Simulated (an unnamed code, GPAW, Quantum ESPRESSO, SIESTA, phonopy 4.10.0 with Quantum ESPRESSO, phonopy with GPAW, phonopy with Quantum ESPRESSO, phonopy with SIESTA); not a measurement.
# SiO2 (P4_2/mnm): zone-centre modes from displaced atoms, part 2 of 4

Is this structure of SiO2 (P4_2/mnm) stable at the zone centre, and do the programs agree?

unnamed code; DFT LDA, scalar-relativistic, plane waves, PAW (first level; the others are named where they enter).

So far. Step 4 (Relaxing the cell and atoms): Little changed from the start: no atom moved by 0.005 Å and no cell edge by 0.1 %. Step 5 (Tight relaxation): The pressure is down to 2.3e-4 GPa, small enough for phonons.

## 6. Reference phonons by linear response

Linear response needs no supercell and no finite shift, so it serves as the reference. The response to a field is asked too, for the Born charges and infrared strengths.

The input, input.yaml:

```yaml
crystal:
  lattice:
    - [4.1547670962, 0.0, 0.0]
    - [0.0, 4.1547670962, 0.0]
    - [0.0, 0.0, 2.6615051631]
  atoms:
    - { symbol: Si, position: [0.5, 0.5, 0.5] }
    - { symbol: Si, position: [0.0, 0.0, 0.0] }
    - { symbol: O, position: [0.6944280345, 0.6944280345, 0.0] }
    - { symbol: O, position: [0.1944280345, 0.8055719655, 0.5] }
    - { symbol: O, position: [0.3055719655, 0.3055719655, 0.0] }
    - { symbol: O, position: [0.8055719655, 0.1944280345, 0.5] }
kpoints:
  mp_grid: { grid: [6, 6, 8] }
hamiltonian:
  xc: lda
scf:
  occupations: { method: fixed }
output:
  eigenvalues: true
phonons:
  method: dfpt
  dielectric: true
  rigid_motions: translations
```

Launch:

```sh
$ dft run input.yaml --threads 4 --pin off --max-ram 9216MiB --backend cpu --events-out ev --progress --plain --runs-dir out
```

Numbers of over 12 decimals in the logs are rounded to 6 here.

Log:

```text
[...]
Crystal: 6 atoms, lattice volume = 45.943 Å³
Basis set: ecut = 420 eV, 913 PW (Γ), exchange–correlation on 60×60×36 points (8 copies of the dense FFT grid, shifted against one another)
Bands: 22, of which v1, the nominal top of the filled ones, is band 16 counted from 1 (15 counted from 0)
Symmetry: 16 space group operations
k-points: 148 of 288 (irreducible under 1 space group operation, time reversal used)
[...]
SCF iter   1: F=—  HF=-3445.449679 eV  |F-HF|=—  |Δ(HF+E_count)|=         —  Δρ=1.48e-2  dr2=7.96e-2  ethr=1.77e-3  ⟨swp⟩=4.4  Hψ=14928  notcnv=0  defer=588
[...]
SCF iter   8: F=-3445.423945 eV  HF=-3445.423945 eV  |F-HF|=0.00e0  |Δ(HF+E_count)|=  4.87e-11  Δρ=2.77e-8  dr2=1.43e-13  ethr=1.00e-12  ⟨swp⟩=12.0  Hψ=20896  notcnv=0
SCF 1 converged in 8 iterations: F = -3445.423945 eV  dr2 = 1.43e-13
[...]
DFPT response loops at Γ: preconditioner auto → none (the input reference at scf.mixing.eps_inf says where Resta's filter doesn't serve); β = 0.50; Broyden in place of MSR1
── the response to a field inside a basis, on 6×6×8 k-points: an SCF that follows is theirs, and a resumed run solves both again ──
Bands: 17, of which v1, the nominal top of the filled ones, is band 16 counted from 1 (15 counted from 0)
k-points: 24 of 288
[...]
Eigensolver: Dense (24 Hₖ)
SCF iter   1: F=—  HF=-3445.436384 eV  |F-HF|=—  |Δ(HF+E_count)|=         —  Δρ=1.18e-3  dr2=9.41e-5  ethr=1.00e-1
[...]
SCF iter   4: F=-3445.436350 eV  HF=-3445.436350 eV  |F-HF|=2.27e-11  |Δ(HF+E_count)|=   1.72e-6  Δρ=1.49e-5  dr2=2.82e-8  ethr=1.58e-8
SCF 1 converged in 4 iterations: F = -3445.436350 eV  dr2 = 2.82e-8
[...]
SCF converged after 8 iterations
Free energy (F): -3445.423945 eV
[...]
Internal energy: -3445.423945 eV  (E = F + TS)
E sigma→0 (E₀):  -3445.423945 eV
Fermi energy:    10.517834 eV
[...]
--- Band table (eV; the first three rows and the last of 148) ---
  k-point 0: bands = [... 12 lower, 7.9630, 9.6107, 9.6107, 10.5178, 16.3267, 16.9808, 18.9131, 18.9131, ... 2 higher]
  k-point 1: bands = [... 12 lower, 7.2673, 9.4526, 9.4526, 10.3163, 17.0273, 18.0993, 19.8086, 19.8086, ... 2 higher]
  k-point 2: bands = [... 12 lower, 6.0944, 8.9564, 8.9564, 9.6761, 18.0892, 20.2563, 20.5135, 21.7017, ... 2 higher]
  k-point 147: bands = [... 12 lower, 8.7203, 8.7203, 8.9146, 8.9146, 17.7101, 17.7101, 21.4096, 21.4096, ... 2 higher]
--- Phonons (Γ-DFPT): 4 representative perturbations + reference, on 148 of 288 k-points (Σ response iterations 12) ---
  k mesh reduced under 1 symmetry operation, with k and −k counted as one. Each operation leaves every solved perturbation unchanged. A smaller set is not considered because the run solves the response to a homogeneous field
  ASR residual: 6.083e-6 → 0.000e0 eV/Å²; symmetrization residual: 1.373e-6 eV/Å²
  ASR residual per site (eV/Å²): 6.08e-6 6.08e-6 6.01e-6 6.01e-6 6.01e-6 6.01e-6
  Γ frequencies (cm⁻¹): 0.00 0.00 0.00 218.22 383.39 465.42 465.42 583.21 583.21 585.28 585.28 588.57 657.01 752.80 756.81 821.86 821.86 945.91
  ε∞ (high-frequency dielectric tensor):
        3.375426     0.000000     0.000000
        0.000000     3.375426     0.000000
        0.000000     0.000000     3.552281
  ε⁰ (static dielectric tensor: ions relaxed, cell fixed):
       11.093859     0.000000     0.000000
        0.000000    11.093859    -0.000000
        0.000000    -0.000000     9.034759
  ε⁰ − ε∞ (ionic part):
        7.718433     0.000000     0.000000
        0.000000     7.718433    -0.000000
        0.000000    -0.000000     5.482477
  softest optical mode at Γ: 218.22 cm⁻¹; the repairs (sum rule, projections) moved no ω² at Γ by more than (0.74 cm⁻¹)²
  Born effective charges Z* (e; rows j = field, columns β = displacement):
    site 0:
         3.80514   -0.35891    0.00000
        -0.35891    3.80514    0.00000
         0.00000    0.00000    4.06507
    site 1:
         3.80514    0.35891    0.00000
         0.35891    3.80514    0.00000
         0.00000    0.00000    4.06507
    site 2:
        -1.90257   -0.57298    0.00000
        -0.57298   -1.90257    0.00000
         0.00000    0.00000   -2.03254
    site 3:
        -1.90257    0.57298    0.00000
         0.57298   -1.90257    0.00000
         0.00000    0.00000   -2.03254
    site 4:
        -1.90257   -0.57298    0.00000
        -0.57298   -1.90257    0.00000
         0.00000    0.00000   -2.03254
    site 5:
        -1.90257    0.57298    0.00000
         0.57298   -1.90257    0.00000
         0.00000    0.00000   -2.03254
  Z* charge neutrality: 2.838e-3 e pre-enforcement
  solved inside a basis spanned on kpoints, on 6×6×8 k-points, its susceptibility summed on 8×8×12: ε∞ is read to err by 8.6e-3, Z* by 1.4e-2 e (field_mesh: kpoints solves on kpoints); Z* is corrected for what the basis lacks
  optical modes at Γ without the LO–TO term, one row a degenerate level:
      ω (cm⁻¹)  modes    IR ((D/Å)²/amu)
        218.22      1             0.0000
        383.39      1             0.0000
        465.42      2            56.7452
        583.21      2             0.0000
        585.28      2            11.1780
        588.57      1             0.0000
        657.01      1            50.9780
        752.80      1             0.0000
        756.81      1             0.0000
        821.86      2            25.6218
        945.91      1             0.0000
  optical modes at Γ + LO–TO along q̂ = [1.0000, 0.0000, 0.0000]:
      ω (cm⁻¹)  modes    IR ((D/Å)²/amu)
        218.22      1             0.0000
        383.39      1             0.0000
[...]
optical modes at Γ + LO–TO along q̂ = [0.0000, 1.0000, 0.0000]:
      ω (cm⁻¹)  modes    IR ((D/Å)²/amu)
[...]
1036.97      1            40.9754
  optical modes at Γ + LO–TO along q̂ = [0.0000, 0.0000, 1.0000]:
      ω (cm⁻¹)  modes    IR ((D/Å)²/amu)
        218.22      1             0.0000
        383.39      1             0.0000
        465.42      2            56.7452
        583.21      2             0.0000
        585.28      2            11.1780
        588.57      1             0.0000
        752.80      1             0.0000
        756.81      1             0.0000
        821.86      2            25.6218
        945.91      1             0.0000
       1047.80      1            50.9780
```

It took 27 s on 4 threads of Intel Xeon Platinum 8375C at 2.90GHz (Ice Lake), shared host; peak memory 0.96 GiB; 97 s of CPU time.

Worked out from the results:

```yaml
sum_rule_residual_before_enforcement: 6.08e-6 eV/Å²
miss_of_the_charge_sum_rule: 0.002838 e
estimated_error_of_the_dielectric_tensor: 0.008593
estimated_error_of_the_born_charges: 0.01447 e
highest_optical_zone_centre_mode_no_lo_to_term: 945.9 cm⁻¹
lowest_optical_zone_centre_mode: 218.2 cm⁻¹
mean_high_frequency_dielectric_constant: 3.434
largest_born_charge_in_size_third_of_the_trace: 3.892 e
mean_static_dielectric_constant: 10.41
highest_mode_moved_by_the_lo_to_term: 1048 cm⁻¹
```

No LO-TO term; unit eigenvectors of the mass-weighted matrix. The modes at Γ (shares of kinetic energy by element, %):

| mode | frequency (cm⁻¹) | Si % | O % |
| --- | --- | --- | --- |
| 1 | 0.0 | 47 | 53 |
| 2 | 0.0 | 47 | 53 |
| 3 | 0.0 | 47 | 53 |
| 4 | 218.2 | 0 | 100 |
| 5 | 383.4 | 81 | 19 |
| 6 | 465.4 | 43 | 57 |
| 7 | 465.4 | 43 | 57 |
| 8 | 583.2 | 0 | 100 |
| 9 | 583.2 | 0 | 100 |
| 10 | 585.3 | 63 | 37 |
| 11 | 585.3 | 63 | 37 |
| 12 | 588.6 | 0 | 100 |
| 13 | 657.0 | 53 | 47 |
| 14 | 752.8 | 0 | 100 |
| 15 | 756.8 | 19 | 81 |
| 16 | 821.9 | 47 | 53 |
| 17 | 821.9 | 47 | 53 |
| 18 | 945.9 | 0 | 100 |

Displacements in mode 4 (218.2 cm⁻¹), the largest set to 1:
```
Si1  0.00  0.00  0.00
Si2  0.00  0.00  0.00
O3  -1.00  1.00  0.00
O4  -1.00 -1.00  0.00
O5   1.00 -1.00  0.00
O6   1.00  1.00  0.00
```

Displacements in mode 8 (583.2 cm⁻¹), the largest set to 1:
```
Si1  0.00  0.00  0.00
Si2  0.00  0.00  0.00
O3   0.00  0.00 -0.13
O4   0.00  0.00  1.00
O5   0.00  0.00  0.13
O6   0.00  0.00 -1.00
```

Transverse modes. Lines of the infrared spectrum (strongest = 100):

| position (cm⁻¹) | label | IR intensity ((D/Å)²/amu), degenerate modes summed, relative |
| --- | --- | --- |
| 218 | B1g | 0.0 |
| 383 | B1u | 0.0 |
| 465 | Eu | 100 |
| 583 | Eg | 0.0 |
| 585 | Eu | 20 |
| 589 | A2g | 0.0 |
| 657 | A2u | 90 |
| 753 | A1g | 0.0 |
| 757 | B1u | 0.0 |
| 822 | Eu | 45 |
| 946 | B2g | 0.0 |

The lowest optical mode at Γ lies at 218 cm⁻¹.

## 7. Relaxing the cell, Quantum ESPRESSO LDA

A level has its own equilibrium cell, which is sought here; levels that aren't relaxed below take the first one's cell. Plane waves with GBRV ultrasoft potentials: the basis doesn't move with the atoms and converges with the cutoff.

This step: DFT LDA, plane waves, GBRV ultrasoft pseudopotentials (Quantum ESPRESSO 7.5).

The input, relax.py:

```python
import os
import numpy as np
from ase.io import read, write
from ase.calculators.espresso import Espresso, EspressoProfile
from ase.constraints import FixSymmetry
from ase.optimize import BFGS
from ase.filters import FrechetCellFilter

def calculator(label):
    return Espresso(profile=EspressoProfile(command='mpirun -n 4 pw.x -nk 4', pseudo_dir=os.path.abspath('pseudo')), directory=label,
                    pseudopotentials={'Si': 'Si.upf', 'O': 'O.upf'}, kpts=(6, 6, 8),
                    input_data=dict(ecutwfc=61.0, ecutrho=366.0, occupations='smearing', smearing='gaussian', degauss=0.002, conv_thr=1e-10,
                                    mixing_beta=0.7, electron_maxstep=200, tprnfor=True, tstress=True))

atoms = read('POSCAR')
atoms.set_constraint(FixSymmetry(atoms, symprec=1e-3))
atoms.calc = calculator('relax')
opt = BFGS(FrechetCellFilter(atoms), trajectory='relax.traj')
if not opt.run(fmax=0.002, steps=80):
    raise RuntimeError('relaxation not converged')
print('cell', atoms.cell.cellpar().round(4), 'volume per atom', round(atoms.get_volume() / len(atoms), 4))
```

The input, POSCAR:

```
Si O 
 1.0000000000000000
     4.1547670961999996    0.0000000000000000    0.0000000000000000
     0.0000000000000000    4.1547670961999996    0.0000000000000000
     0.0000000000000000    0.0000000000000000    2.6615051631000002
 Si  O  
   2   4
Direct
  0.5000000000000000  0.5000000000000000  0.5000000000000000
  0.0000000000000000  0.0000000000000000  0.0000000000000000
  0.6944280344999999  0.6944280344999999  0.0000000000000000
  0.1944280345000000  0.8055719655000001  0.5000000000000000
  0.3055719655000000  0.3055719655000000  0.0000000000000000
  0.8055719655000001  0.1944280345000000  0.5000000000000000
```

Launch:

```sh
$ python relax.py
```

Log:

```text
[banners, grids, parts of the stress and lines that vanish by symmetry left out]
[clock times left out]
Step          Energy          fmax
BFGS:    0    -2028.471050        0.033528
BFGS:    1    -2028.471116        0.028480
BFGS:    2    -2028.471238        0.016611
BFGS:    3    -2028.471268        0.015809
[...]
BFGS:    8    -2028.471314        0.002537
BFGS:    9    -2028.471317        0.001663
cell [ 4.158   4.158   2.6628 90.     90.     90.    ] volume per atom 7.673
```

Little changed from the start: no atom moved by 0.005 Å and no cell edge by 0.1 %.

Worked out from the results:

| Quantity | Value |
| --- | --- |
| volume per atom | 7.673 Å³ |

Its volume is 0.2 % above that of the first level. The cutoff is raised for this step, since the stress converges more slowly than the forces and a low one would shrink the cell.

## 8. Forces on displaced atoms, Quantum ESPRESSO LDA (own cell)

At the zone centre all cells move alike, so single atoms of the unit cell are moved, by 0.02 Å along the few directions that symmetry leaves unlike.

The input, forces.py:

```python
import os
import numpy as np
from ase.io import read, write
from ase.calculators.espresso import Espresso, EspressoProfile
from glob import glob

def calculator(label):
    return Espresso(profile=EspressoProfile(command='mpirun -n 4 pw.x -nk 4', pseudo_dir=os.path.abspath('pseudo')), directory=label,
                    pseudopotentials={'Si': 'Si.upf', 'O': 'O.upf'}, kpts=(6, 6, 8),
                    input_data=dict(ecutwfc=45.0, ecutrho=270.0, occupations='smearing', smearing='gaussian', degauss=0.002, conv_thr=1e-10,
                                    mixing_beta=0.7, electron_maxstep=200, tprnfor=True, tstress=False))

forces = []
for name in sorted(glob('POSCAR-*')):
    atoms = read(name, format='vasp')
    atoms.calc = calculator(name.replace('POSCAR', 'disp'))
    forces.append(atoms.get_forces())
    print(name, 'energy', round(atoms.get_potential_energy(), 6), 'eV  largest force', round(float(abs(forces[-1]).max()), 5), 'eV/A', flush=True)
np.save('forces.npy', np.array(forces))
```

The input, POSCAR:

```
Si O 
 1.0000000000000000
     4.1580243000000001    0.0000000000000000    0.0000000000000000
     0.0000000000000000    4.1580243000000001    0.0000000000000000
     0.0000000000000000    0.0000000000000000    2.6628103000000003
 Si  O  
   2   4
Direct
  0.5000000000000000  0.5000000000000000  0.5000000000000000
  0.0000000000000000  0.0000000000000000  0.0000000000000000
  0.6944270000000000  0.6944270000000000  0.0000000000000000
  0.1944270000000000  0.8055730000000000  0.5000000000000000
  0.3055730000000000  0.3055730000000000  0.0000000000000000
  0.8055730000000000  0.1944270000000000  0.5000000000000000
```

The input, displace.py:

```python
import phonopy
from phonopy.interface.calculator import read_crystal_structure, write_supercells_with_displacements

cell, info = read_crystal_structure('POSCAR', interface_mode='vasp')
ph = phonopy.Phonopy(cell, supercell_matrix=[1, 1, 1], primitive_matrix='P')
ph.generate_displacements(distance=0.02)
write_supercells_with_displacements('vasp', ph.supercell, ph.supercells_with_displacements)
ph.save('phonopy_disp.yaml')
print(len(ph.supercells_with_displacements), 'displaced supercells of', len(ph.supercell), 'atoms')
```

Launch:

```sh
$ python displace.py
$ python forces.py
```

Log:

```text
POSCAR-001 energy -2028.424798 eV  largest force 0.54493 eV/A
POSCAR-002 energy -2028.426459 eV  largest force 0.37616 eV/A
POSCAR-003 energy -2028.426295 eV  largest force 0.38584 eV/A
```

The largest force components lie between 0.38 and 0.54 eV/Å. The forces are taken at 45 Ry, well under the cutoff of the relaxation, so they carry a larger basis error.

## 9. Force constants by phonopy, Quantum ESPRESSO LDA (own cell)

Forces over shifts give the constants, symmetry fills in the rest, and the drift of the forces is removed so that the acoustic modes vanish at Γ.

The input, phonons.py:

```python
import numpy as np
import phonopy

ph = phonopy.load('phonopy_disp.yaml', produce_fc=False, is_nac=False)
f = np.load('forces.npy')
ph.forces = f - f.mean(axis=1, keepdims=True)
ph.produce_force_constants()
ph.symmetrize_force_constants()
ph.run_qpoints([[0, 0, 0]])
print('THz', np.round(ph.qpoints.frequencies[0], 3))
ph.set_irreps([0, 0, 0], degeneracy_tolerance=0.05)
ph.show_irreps()
```

Launch:

```sh
$ python phonons.py
```

Log:

```text
THz [-0.    -0.    -0.     6.52  11.482 13.937 13.937 17.494 17.494 17.535
 17.535 17.677 19.706 22.585 22.71  24.662 24.662 28.387]

-------------------------------
  Irreducible representations
-------------------------------
q-point: [0. 0. 0.]
Point group: 4/mmm
Point group at q-point: 4/mmm

Original rotation matrices:

     1         2         3         4         5         6
 --------  --------  --------  --------  --------  --------
  1  0  0  -1  0  0   0 -1  0   0  1  0  -1  0  0   1  0  0
  0  1  0   0 -1  0   1  0  0  -1  0  0   0 -1  0   0  1  0
  0  0  1   0  0 -1   0  0  1   0  0 -1   0  0  1   0  0 -1

     7         8         9        10        11        12
 --------  --------  --------  --------  --------  --------
  0  1  0   0 -1  0   1  0  0  -1  0  0   0 -1  0   0  1  0
 -1  0  0   1  0  0   0 -1  0   0  1  0  -1  0  0   1  0  0
  0  0  1   0  0 -1   0  0 -1   0  0  1   0  0 -1   0  0  1

    13        14        15        16
 --------  --------  --------  --------
 -1  0  0   1  0  0   0  1  0   0 -1  0
  0  1  0   0 -1  0   1  0  0  -1  0  0
  0  0 -1   0  0  1   0  0 -1   0  0  1

Transformation matrix:

 1.000  0.000  0.000
 0.000  1.000  0.000
 0.000  0.000  1.000

Rotation matrices after transformation matrix:

     E         i        C4        S4        C2        sgh
 --------  --------  --------  --------  --------  --------
  1  0  0  -1  0  0   0 -1  0   0  1  0  -1  0  0   1  0  0
  0  1  0   0 -1  0   1  0  0  -1  0  0   0 -1  0   0  1  0
  0  0  1   0  0 -1   0  0  1   0  0 -1   0  0  1   0  0 -1

    C4        S4        C2'       sgv      C2''       sgd
 --------  --------  --------  --------  --------  --------
  0  1  0   0 -1  0   1  0  0  -1  0  0   0 -1  0   0  1  0
 -1  0  0   1  0  0   0 -1  0   0  1  0  -1  0  0   1  0  0
  0  0  1   0  0 -1   0  0 -1   0  0  1   0  0 -1   0  0  1

    C2'       sgv      C2''       sgd
 --------  --------  --------  --------
 -1  0  0   1  0  0   0  1  0   0 -1  0
  0  1  0   0 -1  0   1  0  0  -1  0  0
  0  0 -1   0  0  1   0  0 -1   0  0  1

Character table:

  1 (  -0.000): Not found. Try adjusting tolerance value in IRREPS.
    ( 3,   0.0) ( 3, 180.0) ( 1,   0.0) ( 1, 180.0) ( 1, 180.0) ( 1,   0.0)
    ( 1,   0.0) ( 1, 180.0) ( 1, 180.0) ( 1,   0.0) ( 1, 180.0) ( 1,   0.0)
    ( 1, 180.0) ( 1,   0.0) ( 1, 180.0) ( 1,   0.0)

  4 (   6.520): B1g
    ( 1,   0.0) ( 1,   0.0) ( 1, 180.0) ( 1, 180.0) ( 1,   0.0) ( 1,   0.0)
    ( 1, 180.0) ( 1, 180.0) ( 1,   0.0) ( 1,   0.0) ( 1, 180.0) ( 1, 180.0)
    ( 1,   0.0) ( 1,   0.0) ( 1, 180.0) ( 1, 180.0)

  5 (  11.482): B1u
    ( 1,   0.0) ( 1, 180.0) ( 1, 180.0) ( 1,   0.0) ( 1,   0.0) ( 1, 180.0)
    ( 1, 180.0) ( 1,   0.0) ( 1,   0.0) ( 1, 180.0) ( 1, 180.0) ( 1,   0.0)
    ( 1,   0.0) ( 1, 180.0) ( 1, 180.0) ( 1,   0.0)

  6 (  13.937): Eu
    ( 2,   0.0) ( 2, 180.0) ( 0,   0.0) ( 0,   0.0) ( 2, 180.0) ( 2,   0.0)
    ( 0,   0.0) ( 0,   0.0) ( 0,   0.0) ( 0,   0.0) ( 0,   0.0) ( 0,   0.0)
    ( 0,   0.0) ( 0,   0.0) ( 0,   0.0) ( 0,   0.0)

  8 (  17.494): Not found. Try adjusting tolerance value in IRREPS.
    ( 4,   0.0) ( 0,   0.0) ( 0,   0.0) ( 0,   0.0) ( 4, 180.0) ( 0,   0.0)
    ( 0,   0.0) ( 0,   0.0) ( 0,   0.0) ( 0,   0.0) ( 0,   0.0) ( 0,   0.0)
    ( 0,   0.0) ( 0,   0.0) ( 0,   0.0) ( 0,   0.0)

 12 (  17.677): A2g
    ( 1,   0.0) ( 1,   0.0) ( 1,   0.0) ( 1,   0.0) ( 1,   0.0) ( 1,   0.0)
    ( 1,   0.0) ( 1,   0.0) ( 1, 180.0) ( 1, 180.0) ( 1, 180.0) ( 1, 180.0)
    ( 1, 180.0) ( 1, 180.0) ( 1, 180.0) ( 1, 180.0)

 13 (  19.706): A2u
    ( 1,   0.0) ( 1, 180.0) ( 1,   0.0) ( 1, 180.0) ( 1,   0.0) ( 1, 180.0)
    ( 1,   0.0) ( 1, 180.0) ( 1, 180.0) ( 1,   0.0) ( 1, 180.0) ( 1,   0.0)
    ( 1, 180.0) ( 1,   0.0) ( 1, 180.0) ( 1,   0.0)

 14 (  22.585): A1g
    ( 1,   0.0) ( 1,   0.0) ( 1,   0.0) ( 1,   0.0) ( 1,   0.0) ( 1,   0.0)
    ( 1,   0.0) ( 1,   0.0) ( 1,   0.0) ( 1,   0.0) ( 1,   0.0) ( 1,   0.0)
    ( 1,   0.0) ( 1,   0.0) ( 1,   0.0) ( 1,   0.0)

 15 (  22.710): B1u
    ( 1,   0.0) ( 1, 180.0) ( 1, 180.0) ( 1,   0.0) ( 1,   0.0) ( 1, 180.0)
    ( 1, 180.0) ( 1,   0.0) ( 1,   0.0) ( 1, 180.0) ( 1, 180.0) ( 1,   0.0)
    ( 1,   0.0) ( 1, 180.0) ( 1, 180.0) ( 1,   0.0)

 16 (  24.662): Eu
    ( 2,   0.0) ( 2, 180.0) ( 0,   0.0) ( 0,   0.0) ( 2, 180.0) ( 2,   0.0)
    ( 0,   0.0) ( 0,   0.0) ( 0,   0.0) ( 0,   0.0) ( 0,   0.0) ( 0,   0.0)
    ( 0,   0.0) ( 0,   0.0) ( 0,   0.0) ( 0,   0.0)

 18 (  28.387): B2g
    ( 1,   0.0) ( 1,   0.0) ( 1, 180.0) ( 1, 180.0) ( 1,   0.0) ( 1,   0.0)
    ( 1, 180.0) ( 1, 180.0) ( 1, 180.0) ( 1, 180.0) ( 1,   0.0) ( 1,   0.0)
    ( 1, 180.0) ( 1, 180.0) ( 1,   0.0) ( 1,   0.0)
```

Worked out from the results:

- highest optical zone-centre mode (no LO-TO term): 946.9 cm⁻¹
- lowest optical zone-centre mode: 217.5 cm⁻¹

No LO-TO term; unit eigenvectors of the mass-weighted matrix. Modes at Γ, with each element's share of the kinetic energy:

| mode | frequency (cm⁻¹) | Si % | O % |
| --- | --- | --- | --- |
| 1 | 0.0 | 47 | 53 |
| 2 | 0.0 | 47 | 53 |
| 3 | 0.0 | 47 | 53 |
| 4 | 217.5 | 0 | 100 |
| 5 | 383.0 | 81 | 19 |
| 6 | 464.9 | 44 | 56 |
| 7 | 464.9 | 44 | 56 |
| 8 | 583.5 | 0 | 100 |
| 9 | 583.5 | 0 | 100 |
| 10 | 584.9 | 63 | 37 |
| 11 | 584.9 | 63 | 37 |
| 12 | 589.6 | 0 | 100 |
| 13 | 657.3 | 53 | 47 |
| 14 | 753.4 | 0 | 100 |
| 15 | 757.5 | 19 | 81 |
| 16 | 822.6 | 47 | 53 |
| 17 | 822.6 | 47 | 53 |
| 18 | 946.9 | 0 | 100 |

The highest optical mode goes from 945.9 cm⁻¹ in the first level to 946.9 cm⁻¹, in a cell 0.2 % larger.

[end of part 2 of 4]

[Host names and launcher messages were left out of these logs when they were recorded.]

[Logs are printed without paths, hosts, clocks, repeated set-up lines and the standing remarks that a program may print on its own settings, such as how far it seeks lower states.]

[Hosts, paths, dates, database ids (printed as entryN), source tags and the programs' standing remarks are cut or masked in the printed files.]
